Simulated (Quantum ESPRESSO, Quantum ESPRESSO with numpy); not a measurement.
## NaI: deformation potentials from strained cells

What does a small strain do to the gap and valleys of NaI?

Method: DFT PBEsol, scalar-relativistic, plane waves, PseudoDojo norm-conserving pseudopotentials, in Quantum ESPRESSO 7.5.

Most raw output is cut from this account.

## Step 1: Set-up

It takes space group Fm-3m (No. 225, cubic). The conventional cell has a = 6.473 Å, b = 6.473 Å, c = 6.473 Å, α = 90.00°, β = 90.00°, γ = 90.00°. Nearest to Na lie 6 I at 3.24 Å. Nearest to I lie 6 Na at 3.24 Å. Farther neighbours and most contacts between anions are not listed.

Structure file:

```cif
data_structure
_symmetry_space_group_name_H-M 'Fm-3m'
_symmetry_Int_Tables_number 225
_cell_length_a 6.4728
_cell_length_b 6.4728
_cell_length_c 6.4728
_cell_angle_alpha 90.000
_cell_angle_beta 90.000
_cell_angle_gamma 90.000
_cell_volume 271.19
loop_
_atom_site_label
_atom_site_type_symbol
_atom_site_symmetry_multiplicity
_atom_site_Wyckoff_symbol
_atom_site_fract_x
_atom_site_fract_y
_atom_site_fract_z
_atom_site_occupancy
Na1 Na 4 a 0.00000 0.00000 0.00000 1
I1 I 4 b 0.50000 0.00000 0.00000 1
```

## Step 2: Ground state

The self-consistent density of the unstrained cell, on which its band runs build.

File scf.in:

```
 &control
    calculation='scf',
    prefix='x',
    outdir='./tmp',
    pseudo_dir='./pseudo',
    tprnfor=.true.,
    tstress=.true.,
 /
 &system
    ibrav=0,
    nat=2,
    ntyp=2,
    ecutwfc=88.0,
    occupations='fixed',
    nbnd=10,
 /
 &electrons
    conv_thr=1.0d-12,
    mixing_beta=0.7,
    electron_maxstep=100,
 /
ATOMIC_SPECIES
 Na     22.9898  Na.upf
 I     126.9045  I.upf
CELL_PARAMETERS angstrom
     0.000000000    3.236400000    3.236400000
     3.236400000    0.000000000    3.236400000
     3.236400000    3.236400000    0.000000000
ATOMIC_POSITIONS crystal
 Na     0.000000000   0.000000000   0.000000000
 I      0.500000000   0.500000000   0.500000000
K_POINTS automatic
 6 6 6 0 0 0
```

Command:

```
OMP_NUM_THREADS=1 mpirun -n 4 pw.x -nk 4 -in scf.in > scf.out
```

Wall time 8.1 s (4 MPI ranks of Arm Neoverse V1, shared host); peak memory 0.1 GiB.

This step gave:

| Property | Result |
| --- | --- |
| free energy | -1596.6587 eV |
| energy per atom | -798.3294 eV |
| volume per atom | 33.90 Å³ |
| pressure | -0.52 GPa |
| gap on the ground-state mesh | 3.506 eV |

At this level the gap is 3.51 eV on the k-mesh of the self-consistent run, which can miss the band edges.

## Step 3: Effective masses

The curvature is taken from levels at small steps around each extremum, in 13 directions and at two step lengths.

File bands.in:

```
 &control
  verbosity = 'high'
    calculation='bands',
    prefix='x',
    outdir='./tmp',
    pseudo_dir='./pseudo',
 /
 &system
  nbnd = 16
    ibrav=0,
    nat=2,
    ntyp=2,
    ecutwfc=88.0,
    occupations='fixed',
 /
 &electrons
  diago_full_acc = .true.
  diago_thr_init = 1.0d-9
    conv_thr=1.0d-12,
    mixing_beta=0.7,
    electron_maxstep=100,
 /
ATOMIC_SPECIES
 Na     22.9898  Na.upf
 I     126.9045  I.upf
CELL_PARAMETERS angstrom
     0.000000000    3.236400000    3.236400000
     3.236400000    0.000000000    3.236400000
     3.236400000    3.236400000    0.000000000
ATOMIC_POSITIONS crystal
 Na     0.000000000   0.000000000   0.000000000
 I      0.500000000   0.500000000   0.500000000
K_POINTS crystal
 159
   0.000000000  0.000000000  0.000000000 1
   0.000000000  0.004120712  0.004120712 1
   0.004120712  0.000000000  0.004120712 1
   0.004120712  0.004120712  0.000000000 1
   0.002913784  0.002913784  0.005827567 1
  -0.002913784  0.002913784  0.000000000 1
   0.002913784  0.005827567  0.002913784 1
  -0.002913784  0.000000000  0.002913784 1
      [... 151 more points cut here ...]
```

Command:

```
OMP_NUM_THREADS=1 mpirun -n 4 pw.x -nk 4 -in bands.in > bands.out
```

Run time: 54 s. Hardware: 4 MPI ranks; peak memory 0.08 GiB.

This step gave:

| Property | Result |
| --- | --- |
| gap | 3.506 eV |
| least direct gap at the extrema | 3.506 eV |

Principal masses from central differences at 0.008 and 0.03 1/Å; none where several bands meet, where no mass tensor could be fitted or where the gap at the point is too small for a parabola; 0.04 and 0.08 1/Å away from Γ, extrapolated to zero step, since the plane-wave count jumps with k. Band extrema:

```csv
band,point,k1,k2,k3,valleys in the zone,degeneracy,E - E_VBM (eV),direct gap there (eV),m1 (m_e),m2 (m_e),m3 (m_e),DOS mass of one valley (m_e),conductivity mass (m_e),non-parabolicity (1/eV)
conduction,Γ,0,0,0,1,1,3.506,3.506,0.261,0.261,0.261,0.261,0.261,-
conduction,X,0,-0.5,-0.5,3,1,4.446,5.201,0.388,0.388,0.608,0.451,0.442,-
valence,Γ,0,0,0,1,3,0,3.506,-,-,-,-,-,-
```

The refined gap is 3.506 eV, within a few meV of the value on the ground-state mesh. The valence top is threefold here, which spin–orbit coupling would split.

## Step 4: Ground state of the strained cell: uniform, +1 %

Uniform scaling of the cell gives the volume potentials and the stiffness against it.

The cell differs from the one that the last finished run ended in (a 4.577 → 4.623 Å, b 4.577 → 4.623 Å, c 4.577 → 4.623 Å).

Edit scf.in of step 2 so:

```diff
@@ -17,3 +17,3 @@
  &electrons
-    conv_thr=1.0d-12,
+    conv_thr=1.0d-10,
     mixing_beta=0.7,
@@ -25,5 +25,5 @@
 CELL_PARAMETERS angstrom
-     0.000000000    3.236400000    3.236400000
-     3.236400000    0.000000000    3.236400000
-     3.236400000    3.236400000    0.000000000
+     0.000000000    3.268764000    3.268764000
+     3.268764000    0.000000000    3.268764000
+     3.268764000    3.268764000    0.000000000
 ATOMIC_POSITIONS crystal
```

Command:

```
OMP_NUM_THREADS=1 mpirun -n 4 pw.x -nk 4 -in scf.in > scf.out
```

It took 7.7 s on 4 MPI ranks; peak memory 0.31 GiB; 30 s of CPU time.

The run ends at a pressure of -0.92 GPa.

## Step 5: Strained cell: uniform, +1 %

The levels at the band extrema in this cell.

File bands.in:

```
 &control
  verbosity = 'high'
    calculation='bands',
    prefix='x',
    outdir='./tmp',
    pseudo_dir='./pseudo',
 /
 &system
  nbnd = 16
    ibrav=0,
    nat=2,
    ntyp=2,
    ecutwfc=88.0,
    occupations='fixed',
 /
 &electrons
  diago_full_acc = .true.
  diago_thr_init = 1.0d-9
    conv_thr=1.0d-10,
    mixing_beta=0.7,
    electron_maxstep=100,
 /
ATOMIC_SPECIES
 Na     22.9898  Na.upf
 I     126.9045  I.upf
CELL_PARAMETERS angstrom
     0.000000000    3.268764000    3.268764000
     3.268764000    0.000000000    3.268764000
     3.268764000    3.268764000    0.000000000
ATOMIC_POSITIONS crystal
 Na     0.000000000   0.000000000   0.000000000
 I      0.500000000   0.500000000   0.500000000
K_POINTS crystal
 2
   0.000000000  0.000000000  0.000000000 1
   0.000000000  0.000000000  0.000000000 1
```

Command:

```
OMP_NUM_THREADS=1 mpirun -n 4 pw.x -nk 4 -in bands.in > bands.out
```

Elapsed: 2 s, on 4 MPI ranks; peak memory 0.31 GiB.

From the highest filled level of the list; bands 1 to 8 are filled. Levels at the listed points:

```csv
k1,k2,k3,band 6 (eV),band 7 (eV),band 8 (eV),band 9 (eV),band 10 (eV),band 11 (eV)
0,0,0,0,0,0,3.434,7.879,7.879
0,0,0,0,0,0,3.434,7.879,7.879
```

## Step 6: Ground state of the strained cell: uniform, -1 %

The same strain reversed: the difference of the two runs gives the linear term.

The cell differs from the one that the last finished run ended in (a 4.623 → 4.531 Å, b 4.623 → 4.531 Å, c 4.623 → 4.531 Å).

Edit scf.in of step 4 so:

```diff
@@ -25,5 +25,5 @@
 CELL_PARAMETERS angstrom
-     0.000000000    3.268764000    3.268764000
-     3.268764000    0.000000000    3.268764000
-     3.268764000    3.268764000    0.000000000
+     0.000000000    3.204036000    3.204036000
+     3.204036000    0.000000000    3.204036000
+     3.204036000    3.204036000    0.000000000
 ATOMIC_POSITIONS crystal
```

Command:

```
OMP_NUM_THREADS=1 mpirun -n 4 pw.x -nk 4 -in scf.in > scf.out
```

Run time: 7.6 s. Hardware: 4 MPI ranks; peak memory 0.31 GiB; 30 s of CPU time.

The run ends at a pressure of -0.05 GPa.

## Step 7: Strained cell: uniform, -1 %

Edit bands.in of step 5 so:

```diff
@@ -26,5 +26,5 @@
 CELL_PARAMETERS angstrom
-     0.000000000    3.268764000    3.268764000
-     3.268764000    0.000000000    3.268764000
-     3.268764000    3.268764000    0.000000000
+     0.000000000    3.204036000    3.204036000
+     3.204036000    0.000000000    3.204036000
+     3.204036000    3.204036000    0.000000000
 ATOMIC_POSITIONS crystal
```

Command:

```
OMP_NUM_THREADS=1 mpirun -n 4 pw.x -nk 4 -in bands.in > bands.out
```

The job ended after 2 s (4 MPI ranks; peak memory 0.31 GiB).

From the highest filled level of the list; bands 1 to 8 are filled. Levels at the listed points:

```csv
k1,k2,k3,band 6 (eV),band 7 (eV),band 8 (eV),band 9 (eV),band 10 (eV),band 11 (eV)
0,0,0,0,0,0,3.583,7.882,7.882
0,0,0,0,0,0,3.583,7.882,7.882
```

## Step 8: Ground state of the strained cell: along z, +1 %

A stretch along z lowers the symmetry: it can split degenerate edges and shift valleys on the z axis against those on x and y.

The cell differs from the one that the last finished run ended in (a 4.531 → 4.600 Å, b 4.531 → 4.600 Å, c 4.531 → 4.577 Å, γ 60.0 → 59.7°).

Edit scf.in of step 6 so:

```diff
@@ -25,5 +25,5 @@
 CELL_PARAMETERS angstrom
-     0.000000000    3.204036000    3.204036000
-     3.204036000    0.000000000    3.204036000
-     3.204036000    3.204036000    0.000000000
+     0.000000000    3.236400000    3.268764000
+     3.236400000    0.000000000    3.268764000
+     3.236400000    3.236400000    0.000000000
 ATOMIC_POSITIONS crystal
```

Command:

```
OMP_NUM_THREADS=1 mpirun -n 4 pw.x -nk 4 -in scf.in > scf.out
```

Run time: 13 s. Hardware: 4 MPI ranks; peak memory 0.31 GiB; 52 s of CPU time.

The run ends at a pressure of -0.66 GPa.

## Step 9: Strained cell: along z, +1 %

Edit bands.in of step 7 so:

```diff
@@ -26,5 +26,5 @@
 CELL_PARAMETERS angstrom
-     0.000000000    3.204036000    3.204036000
-     3.204036000    0.000000000    3.204036000
-     3.204036000    3.204036000    0.000000000
+     0.000000000    3.236400000    3.268764000
+     3.236400000    0.000000000    3.268764000
+     3.236400000    3.236400000    0.000000000
 ATOMIC_POSITIONS crystal
```

Command:

```
OMP_NUM_THREADS=1 mpirun -n 4 pw.x -nk 4 -in bands.in > bands.out
```

The job ended after 2.1 s (4 MPI ranks; peak memory 0.31 GiB; 8 s of CPU time).

From the highest filled level of the list; bands 1 to 8 are filled. Levels at the listed points:

```csv
k1,k2,k3,band 6 (eV),band 7 (eV),band 8 (eV),band 9 (eV),band 10 (eV),band 11 (eV)
0,0,0,-0.0121,-0.0121,0,3.474,7.83,7.895
0,0,0,-0.0121,-0.0121,0,3.474,7.83,7.895
```

## Step 10: Ground state of the strained cell: along z, -1 %

The opposite sign, so that central differences cancel the even orders.

The cell differs from the one that the last finished run ended in (a 4.600 → 4.554 Å, b 4.600 → 4.554 Å, α 60.2 → 59.8°, β 60.2 → 59.8°, γ 59.7 → 60.3°).

Edit scf.in of step 8 so:

```diff
@@ -25,4 +25,4 @@
 CELL_PARAMETERS angstrom
-     0.000000000    3.236400000    3.268764000
-     3.236400000    0.000000000    3.268764000
+     0.000000000    3.236400000    3.204036000
+     3.236400000    0.000000000    3.204036000
      3.236400000    3.236400000    0.000000000
```

Command:

```
OMP_NUM_THREADS=1 mpirun -n 4 pw.x -nk 4 -in scf.in > scf.out
```

Wall time 13 s (4 MPI ranks); peak memory 0.31 GiB; 52 s of CPU time.

The run ends at a pressure of -0.36 GPa.

## Step 11: Strained cell: along z, -1 %

Edit bands.in of step 9 so:

```diff
@@ -26,4 +26,4 @@
 CELL_PARAMETERS angstrom
-     0.000000000    3.236400000    3.268764000
-     3.236400000    0.000000000    3.268764000
+     0.000000000    3.236400000    3.204036000
+     3.236400000    0.000000000    3.204036000
      3.236400000    3.236400000    0.000000000
```

Command:

```
OMP_NUM_THREADS=1 mpirun -n 4 pw.x -nk 4 -in bands.in > bands.out
```

Wall time 2 s (4 MPI ranks); peak memory 0.31 GiB; 7.8 s of CPU time.

From the highest filled level of the list; bands 1 to 8 are filled. Levels at the listed points:

```csv
k1,k2,k3,band 6 (eV),band 7 (eV),band 8 (eV),band 9 (eV),band 10 (eV),band 11 (eV)
0,0,0,-0.013,0,0,3.527,7.856,7.856
0,0,0,-0.013,0,0,3.527,7.856,7.856
```

## Step 12: Ground state of the strained cell: shear along [111], +1 %

A shear along [111] gives the trigonal potential and C44.

The cell differs from the one that the last finished run ended in (a 4.554 → 4.623 Å, b 4.554 → 4.623 Å, c 4.577 → 4.623 Å, α 59.8 → 58.7°, β 59.8 → 58.7°, γ 60.3 → 58.7°).

Edit scf.in of step 10 so:

```diff
@@ -25,5 +25,5 @@
 CELL_PARAMETERS angstrom
-     0.000000000    3.236400000    3.204036000
-     3.236400000    0.000000000    3.204036000
-     3.236400000    3.236400000    0.000000000
+     0.064728000    3.268764000    3.268764000
+     3.268764000    0.064728000    3.268764000
+     3.268764000    3.268764000    0.064728000
 ATOMIC_POSITIONS crystal
```

Command:

```
OMP_NUM_THREADS=1 mpirun -n 4 pw.x -nk 4 -in scf.in > scf.out
```

Elapsed: 13 s, on 4 MPI ranks; peak memory 0.31 GiB.

The run ends at a pressure of -0.52 GPa.

## Step 13: Strained cell: shear along [111], +1 %

Edit bands.in of step 11 so:

```diff
@@ -26,5 +26,5 @@
 CELL_PARAMETERS angstrom
-     0.000000000    3.236400000    3.204036000
-     3.236400000    0.000000000    3.204036000
-     3.236400000    3.236400000    0.000000000
+     0.064728000    3.268764000    3.268764000
+     3.268764000    0.064728000    3.268764000
+     3.268764000    3.268764000    0.064728000
 ATOMIC_POSITIONS crystal
```

Command:

```
OMP_NUM_THREADS=1 mpirun -n 4 pw.x -nk 4 -in bands.in > bands.out
```

Wall time 2 s (4 MPI ranks); peak memory 0.31 GiB.

From the highest filled level of the list; bands 1 to 8 are filled. Levels at the listed points:

```csv
k1,k2,k3,band 6 (eV),band 7 (eV),band 8 (eV),band 9 (eV),band 10 (eV),band 11 (eV)
0,0,0,-0.1355,0,0,3.455,7.616,7.952
0,0,0,-0.1355,0,0,3.455,7.616,7.952
```

## Step 14: Ground state of the strained cell: shear along [111], -1 %

The cell differs from the one that the last finished run ended in (a 4.623 → 4.532 Å, b 4.623 → 4.532 Å, c 4.623 → 4.532 Å, α 58.7 → 61.3°, β 58.7 → 61.3°, γ 58.7 → 61.3°).

Edit scf.in of step 12 so:

```diff
@@ -25,5 +25,5 @@
 CELL_PARAMETERS angstrom
-     0.064728000    3.268764000    3.268764000
-     3.268764000    0.064728000    3.268764000
-     3.268764000    3.268764000    0.064728000
+    -0.064728000    3.204036000    3.204036000
+     3.204036000   -0.064728000    3.204036000
+     3.204036000    3.204036000   -0.064728000
 ATOMIC_POSITIONS crystal
```

Command:

```
OMP_NUM_THREADS=1 mpirun -n 4 pw.x -nk 4 -in scf.in > scf.out
```

Run time: 13 s. Hardware: 4 MPI ranks; peak memory 0.31 GiB.

The run ends at a pressure of -0.52 GPa.

## Step 15: Strained cell: shear along [111], -1 %

Edit bands.in of step 13 so:

```diff
@@ -26,5 +26,5 @@
 CELL_PARAMETERS angstrom
-     0.064728000    3.268764000    3.268764000
-     3.268764000    0.064728000    3.268764000
-     3.268764000    3.268764000    0.064728000
+    -0.064728000    3.204036000    3.204036000
+     3.204036000   -0.064728000    3.204036000
+     3.204036000    3.204036000   -0.064728000
 ATOMIC_POSITIONS crystal
```

Command:

```
OMP_NUM_THREADS=1 mpirun -n 4 pw.x -nk 4 -in bands.in > bands.out
```

Elapsed: 2 s, on 4 MPI ranks; peak memory 0.31 GiB.

From the highest filled level of the list; bands 1 to 8 are filled. Levels at the listed points:

```csv
k1,k2,k3,band 6 (eV),band 7 (eV),band 8 (eV),band 9 (eV),band 10 (eV),band 11 (eV)
0,0,0,-0.127,-0.127,0,3.416,7.681,7.681
0,0,0,-0.127,-0.127,0,3.416,7.681,7.681
```

## Step 16: Deformation potentials

Levels of different cells share no zero. Differences between bands need none; single edges are taken against the potential at the nuclei and a deep semicore band.

This step: DFT PBEsol, scalar-relativistic, plane waves, PseudoDojo norm-conserving pseudopotentials (Quantum ESPRESSO with numpy post-processing).

This step gave:

```
bulk modulus                            : 14.6 GPa
conduction volume potential             : -1.295 eV, from the deepest semicore band
valence volume potential                : 1.2 eV, from the deepest semicore band
C11                                     : 30.4 GPa
C12                                     : 6.8 GPa
C44                                     : 6.7 GPa
shear deformation potential b           : 0.418 eV (Bir-Pikus, valence band at Γ)
shear deformation potential d           : -2.526 eV (Bir-Pikus, valence band at Γ)
effective acoustic potentials           : 1.29, 3.4 eV, electrons and holes, as the scattering model takes them: the volume part, with a shear part where a uniaxial potential or b and d were obtained; below cubic symmetry the r.m.s. over the strain directions that were run, each counted once
volume deformation potential of the gap : -2.495 eV, dE_gap/dlnV
pressure coefficient of the gap         : 170.5 meV/GPa
```

Central differences at +-0.01; hydro per unit volume strain; trig: xy = yz = xz; mean over a degenerate set; potential at the nuclei: smooth potential under a Gaussian of 0.2 Å, mean over atoms; neither reference gives absolute potentials. Deformation, by row:

```csv
strain,band,point,kx (Å⁻¹),ky (Å⁻¹),kz (Å⁻¹),"dE/d(strain), from the electrostatic potential at the nuclei (eV)",the same from the deepest semicore band (eV),lowest branch less the mean (eV),highest branch less the mean (eV)
hydro,conduction,Γ,0,0,0,-2.381,-1.295,-,-
hydro,valence,Γ,0,0,0,0.115,1.2,0,0
zz,conduction,Γ,0,0,0,-2.377,-1.291,-,-
zz,valence,Γ,0,0,0,0.115,1.201,-0.418,0.837
trig,conduction,Γ,0,0,0,-0.022,-0.021,-,-
trig,valence,Γ,0,0,0,0.007,0.008,-8.752,4.376
```

One per cent more volume, by uniform scaling, moves the gap of 3.51 eV by -25 meV.

## Step 17: Summary of results

| Quantity | Value |
| --- | --- |
| bulk modulus | 14.6 GPa |
| conduction volume potential | -1.295 eV, from the deepest semicore band |
| valence volume potential | 1.2 eV, from the deepest semicore band |
| C11 | 30.4 GPa |
| C12 | 6.8 GPa |
| C44 | 6.7 GPa |
| shear deformation potential b | 0.418 eV (Bir-Pikus, valence band at Γ) |
| shear deformation potential d | -2.526 eV (Bir-Pikus, valence band at Γ) |
| effective acoustic potentials | 1.29, 3.4 eV, electrons and holes, as the scattering model takes them: the volume part, with a shear part where a uniaxial potential or b and d were obtained; below cubic symmetry the r.m.s. over the strain directions that were run, each counted once |
| volume deformation potential of the gap | -2.495 eV, dE_gap/dlnV |
| pressure coefficient of the gap | 170.5 meV/GPa |

The gap changes by -2.50 eV per unit of uniform volume strain, and by 170 meV per GPa of hydrostatic pressure. Uniform shrinking of the cell opens the gap. Differences between bands need no reference. Shifts of a single edge depend on the reference, and neither one used here is absolute. Spin–orbit coupling is left out, which can shift and split bands of the heavier elements.

[Launcher and loader lines and one remark on files are left out of these logs.]

[Logs are printed without paths, hosts, clocks, repeated set-up lines and the standing remarks that a program may print on its own settings, such as how far it seeks lower states.]

[Hosts, paths, dates, database ids (printed as entryN), source tags and the programs' standing remarks are cut or masked in the printed files.]
